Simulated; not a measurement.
# One crystal, many levels of theory: CaHBr (layers cut from the bulk crystal), part 2 of 2

Wanted: a ladder of band gaps for CaHBr (layers cut from the bulk crystal), from density functionals to G0W0.

Density functionals, hybrids and G0W0, plane waves, PAW. Known limits of the many-body steps: finite bands, screening cutoff and k mesh; no spin-orbit coupling in G0W0; screening cutoff under 40 eV in some runs; crude mesh.

So far. Step 5 (HSE06 on the 4×4×1 mesh): Over mesh and listed points the gap is 5.448 eV, direct, at k = Γ. HSE06 against PBEsol: 5.448 − 4.062 = +1.386 eV. The runs also differ in mesh (6×6×1 and 4×4×1), and the valence top lies at another k point, so how much of this comes from the functional alone is not known. Step 6 (PBE0 on the 4×4×1 mesh): Over mesh and listed points the gap is 6.192 eV, direct, at k = Γ.

In doubt: masses and optical values from hybrid runs of this build are listed as unsure (step 8), which bears on the screening that GW takes from such a start.

### 7. G0W0@PBEsol, 4×4×1 mesh, 557 empty bands, screening to 65 eV

G0W0 replaces the xc potential by a self-energy built once from the orbitals of the start. Levels are corrected in the window of bands that the input names, at points of the mesh.

This step: G0W0 on PBEsol, plane waves, PAW.

Input file input.yaml:

```yaml
crystal:
  lattice:
    - [3.7301671325, 0.0, 0.0]
    - [0.0, 3.7301671325, 0.0]
    - [0.0, 0.0, 33.7]
  atoms:
    - { symbol: Br, position: [0.0, 0.5, 0.4221900662] }
    - { symbol: Ca, position: [0.5, 0.0, 0.4620996269] }
    - { symbol: H, position: [0.5, 0.5, 0.5] }
    - { symbol: H, position: [0.0, 0.0, 0.5] }
    - { symbol: Ca, position: [0.0, 0.5, 0.5379003731] }
    - { symbol: Br, position: [0.5, 0.0, 0.5778099338] }
  periodic: [true, true, false]
kpoints:
  mp_grid: { grid: [4, 4, 1] }
hamiltonian:
  xc: pbesol
scf:
  occupations: { method: fixed }
  convergence: { dr2_threshold: 1.0e-10 }
gw:
  n_empty_bands: 557
  ecut_chi: 65.0
  qp_bands: [v2, c2]
  qp_kpoints: band_edges
  screening: { model: contour_deformation }
```

The run is started by

```bash
$ dft run input.yaml --threads 8 --pin off --max-ram 17510MiB --backend cpu --events-out ev --progress --plain --runs-dir out
```

Numbers of over 12 decimals in the logs are rounded to 6 here.

Output:

```text
[...]
Crystal: 6 atoms, lattice volume = 468.907 Å³
Basis set: ecut = 420 eV, 9161 PW (Γ)
Bands: 24, of which v1, the nominal top of the filled ones, is band 18 counted from 1 (17 counted from 0)
Symmetry: 16 space group operations
[...]
k-points: 6 of 16
[...]
1    20     -2.0545    -6.6707    -4.0684   -12.5017  0.8127    -0.2452    -0.2919  root
[...]
5    17     -7.6908   -15.7029     2.3829   -11.9155  0.7790    -9.1269    -9.0952  root
     5    18     -7.6908   -15.7029     2.3829   -11.9155  0.7790    -9.1269    -9.0952  root
     5    19     -2.1701    -6.4856    -3.7702   -11.6858  0.8181    -0.7126    -0.7402  root
     5    20     -2.1701    -6.4856    -3.7702   -11.6858  0.8181    -0.7126    -0.7402  root
[key lines of the parts left out:]
SCF converged after 9 iterations
Free energy (F): -9099.864812 eV
Fermi energy:    -6.772388 eV
```

Elapsed: 70 s, on 8 threads of Arm Neoverse V2, shared host; peak memory 5.9 GiB.

Numbers from this step:

- bands summed: 575
- plane waves in the screening matrix: 609
- G0W0 gap over the corrected points: 6.991 eV
- k of the valence top: 0, 0, 0
- k of the conduction bottom: 0, 0, 0
- starting gap on the mesh: 4.077 eV
- Z at the valence top: 0.7918
- Z at the conduction bottom: 0.8151
- least direct G0W0 gap over the corrected points: 6.991 eV

Over all 6 irreducible mesh points the G0W0 gap is 6.991 eV, direct, at k = Γ. The PBEsol gap of this run on the mesh is 4.077 eV. The two states that bound the G0W0 gap lie that far apart at the start, so the correction of the gap is 6.991 − 4.077 = +2.914 eV.

### 8. G0W0@HSE06, 4×4×1 mesh, 259 empty bands, screening to 39 eV

This step: G0W0 on HSE06, plane waves, PAW.

input.yaml: that of step 7 with these lines changed.

```diff
@@ -16,9 +16,8 @@
 hamiltonian:
-  xc: pbesol
+  xc: hse06
 scf:
   occupations: { method: fixed }
-  convergence: { dr2_threshold: 1.0e-10 }
 gw:
-  n_empty_bands: 557
-  ecut_chi: 65.0
+  n_empty_bands: 259
+  ecut_chi: 39.0
   qp_bands: [v2, c2]
```

Output:

```text
[...]
Crystal: 6 atoms, lattice volume = 468.907 Å³
Basis set: ecut = 420 eV, 9161 PW (Γ)
Bands: 24, of which v1, the nominal top of the filled ones, is band 18 counted from 1 (17 counted from 0)
Symmetry: 16 space group operations
[...]
k-points: 6 of 16
[...]
SCF iter   1: F=—  HF=-9239.777588 eV  |F-HF|=—  |Δ(HF+E_count)|=         —  Δρ=9.41e-4  dr2=5.23e-3  ethr=1.77e-3  ⟨swp⟩=14.0  Hψ=930  notcnv=0
[...]
1    19     -1.4336    -6.5133    -3.4396   -11.4895  0.8459     0.1257     0.1029  root
     1    20     -1.4187    -6.1204    -3.3527   -10.9182  0.8503     0.0458     0.0264  root
[...]
5    17     -8.6590   -15.9118     2.2753   -12.8241  0.8208    -9.4782    -9.4714  root
     5    18     -8.6590   -15.9118     2.2753   -12.8241  0.8208    -9.4782    -9.4714  root
     5    19     -1.6291    -5.9559    -3.2305   -10.3639  0.8521    -0.4396    -0.4516  root
     5    20     -1.6291    -5.9559    -3.2305   -10.3639  0.8521    -0.4396    -0.4516  root
[key lines of the parts left out:]
Free energy (F): -9245.612407 eV
Fermi energy:    -7.526742 eV
```

The job ended after 2.1 min (8 threads; peak memory 5.3 GiB; 16 min of CPU time).

This step gave:

```yaml
bands_summed: 277
plane_waves_in_the_screening_matrix: 243
g0w0_gap_over_the_corrected_points: 7.635 eV
k_of_the_valence_top: 0, 0, 0
k_of_the_conduction_bottom: 0, 0, 0
starting_gap_on_the_mesh: 5.448 eV
z_at_the_valence_top: 0.8322
z_at_the_conduction_bottom: 0.8496
least_direct_g0w0_gap_over_the_corrected_points: 7.635 eV
```

Over all 6 irreducible mesh points the G0W0 gap is 7.635 eV, direct, at k = Γ. The HSE06 gap of this run on the mesh is 5.448 eV. The two states that bound the G0W0 gap lie that far apart at the start, so the correction of the gap is 7.635 − 5.448 = +2.187 eV. G0W0@HSE06 against G0W0@PBEsol with 277 bands (a further run, in the table below): 7.635 − 6.931 = +0.704 eV, with the same mesh, files and cutoffs, and both edges at the same k points.

### 9. All levels together

Each gap is the least one over the points named; times are wall times on shared hosts, not benchmarks. A G0W0 time includes the run's own self-consistent start. Runs with listed points see these and the mesh alone, so an edge that moves elsewhere is missed. Rows marked * are further runs, not shown as steps, whose inputs differ from the G0W0 step on the same start in the columns given; solver thresholds can differ too.

```csv
level,mesh,"files, cutoff","bands summed, screening",points,gap (eV),valence top,conduction bottom,least direct gap (eV),time
PBEsol,6×6×1,"soft_2 PAW, 420 eV",-,mesh and path,4.062,"(0.100, 0.000, 0.000)",Γ,4.076,2.8 s
PBEsol+SOC,6×6×1,"soft_2 PAW, 420 eV",-,mesh and path,4.058,"(0.100, 0.000, 0.000)",Γ,4.076,27 s
r2SCAN,6×6×1,"soft_2 PAW, 500 eV",-,mesh and listed points,4.736,"(0.100, 0.000, 0.000)",Γ,4.738,4.3 s
HSE06,4×4×1,"soft_2 PAW, 420 eV",-,mesh and listed points,5.448,Γ,Γ,5.448,35 s
PBE0,4×4×1,"soft_2 PAW, 420 eV",-,mesh and listed points,6.192,Γ,Γ,6.192,36 s
G0W0@PBEsol*,4×4×1,"soft_2 PAW, 420 eV","109, 19.5 eV",all 6 irreducible mesh points,7.056,Γ,Γ,7.056,6.4 s
G0W0@PBEsol*,4×4×1,"soft_2 PAW, 420 eV","277, 39 eV",all 6 irreducible mesh points,6.931,Γ,Γ,6.931,18 s
G0W0@PBEsol,4×4×1,"soft_2 PAW, 420 eV","575, 65 eV",all 6 irreducible mesh points,6.991,Γ,Γ,6.991,70 s
G0W0@PBEsol*,4×4×1,"soft_2 PAW, 420 eV","1043, 97.5 eV",all 6 irreducible mesh points,7.057,Γ,Γ,7.057,4 min
G0W0@PBEsol*,6×6×1,"soft_2 PAW, 420 eV","277, 39 eV",all 10 irreducible mesh points,6.979,Γ,Γ,6.979,46 s
G0W0@PBEsol*,2×2×1,"soft_2 PAW, 420 eV","277, 39 eV",all 3 irreducible mesh points,6.465,Γ,Γ,6.465,8 s
G0W0@HSE06,4×4×1,"soft_2 PAW, 420 eV","277, 39 eV",all 6 irreducible mesh points,7.635,Γ,Γ,7.635,2.1 min
```

### 10. Outcome

```yaml
pbesol_over_mesh_and_path: 4.062 eV
pbesol_soc_over_mesh_and_path: 4.058 eV
r2scan_over_mesh_and_listed_points: 4.736 eV
hse06_over_mesh_and_listed_points: 5.448 eV
pbe0_over_mesh_and_listed_points: 6.192 eV
g0w0_pbesol_575_bands_4x4x1_over_all_6_irreducible_mesh_points: 6.991 eV
g0w0_hse06_over_all_6_irreducible_mesh_points: 7.635 eV
known_limits: finite bands, screening cutoff and k mesh; no spin-orbit coupling in G0W0; screening cutoff under 40 eV in some runs; crude mesh
```

**Reading.** The rows run from 4.058 eV (PBEsol+SOC) to 7.635 eV (G0W0@HSE06). They differ in mesh, plane-wave cutoff, bands and screening cutoff of G0W0 and the points over which the gap was sought as well as in level, so only pairs that share these are like for like. PBEsol+SOC against PBEsol: 4.058 − 4.062 = −0.004 eV, with the same mesh, set of files (read in its fully relativistic form for the spin-orbit run) and cutoff, and both edges at the same k points. PBE0 against HSE06: 6.192 − 5.448 = +0.744 eV, with the same mesh, files and cutoff, and both edges at the same k points. G0W0@HSE06 against G0W0@PBEsol with 277 bands: 7.635 − 6.931 = +0.704 eV, with the same mesh, files and cutoffs, and both edges at the same k points. G0W0@PBEsol (575 bands, 4×4×1) moves the gap of its own start on the mesh by 6.991 − 4.077 = +2.914 eV, between the same two levels. Over mesh and path, PBEsol puts the valence top at k = (0.100, 0.000, 0.000), where no G0W0 correction was computed. The G0W0 gap over the whole zone is therefore not known from this run; at its settings it can only be equal to or under the 6.991 eV found, and no correction is carried over from another point. For the start itself the gap is 4.062 eV over mesh and path and 4.077 eV on the mesh of the G0W0 run, in runs that differ in mesh (6×6×1 and 4×4×1). G0W0@HSE06 moves the gap of its own start on the mesh by 7.635 − 5.448 = +2.187 eV, between the same two levels. Both edges that HSE06 shows over mesh and listed points lie at k points where levels were corrected. Levels at other points were not corrected, so a lower G0W0 gap elsewhere in the zone is not ruled out. What spin-orbit coupling does to the G0W0 levels was not computed, so no sum with the G0W0 gap is formed. For G0W0@PBEsol: from 109 bands and 19.5 eV to 1043 bands and 97.5 eV the gap moves by 7.057 − 7.056 = +0.001 eV (rung by rung 7.056, 6.931, 6.991, 7.057 eV); bands and screening cutoff rise together, so their parts are not told apart. A line in one over the bands through the two highest rungs gives 7.057 + (7.057 − 6.991) × 575 / (1043 − 575) = 7.138 eV, and through the pair below 6.991 + (6.991 − 6.931) × 277 / (575 − 277) = 7.047 eV. The two differ by 0.091 eV, not under the 0.030 eV asked, so the law does not hold well over these rungs and the limit is not known. The other G0W0 rows are shown at one basis each (277 bands), so their distance from the limit is not known here. With the 6×6×1 mesh in place of the 4×4×1 mesh and all else as in the G0W0@PBEsol row with 277 bands, the gap differs by 6.979 − 6.931 = +0.048 eV, and that of the start by 4.076 − 4.077 = −0.001 eV. With the 2×2×1 mesh in place of the 4×4×1 mesh and all else as in the G0W0@PBEsol row with 277 bands, the gap differs by 6.465 − 6.931 = −0.466 eV, and that of the start by 4.116 − 4.077 = +0.039 eV. The G0W0 runs are scalar-relativistic. G0W0 is shown with one set of atomic data (soft_2 PAW), so the error from the files is not known here. A screening cutoff under 40 eV is crude: G0W0@HSE06 with 277 bands at 39 eV, G0W0@PBEsol with 109 bands at 19.5 eV and G0W0@PBEsol with 277 bands at 39 eV. The 2×2×1 mesh is crude for this cell: the images of its supercell lie only 7 Å apart.

[Paths, hosts, dates, memory and timing lines, banners, echoed tables and standing remarks are left out of the program output.]

[Logs are printed without paths, hosts, clocks, repeated set-up lines and the standing remarks that a program may print on its own settings, such as how far it seeks lower states.]

[Runs of the session that timed out or met a known fault of the program may be left out.]

[Cells called generated may have been cut or substituted from an entry of the Crystallography Open Database or the Materials Project.]

[Hosts, paths, dates, database ids (printed as entryN), source tags and the programs' standing remarks are cut or masked in the printed files.]
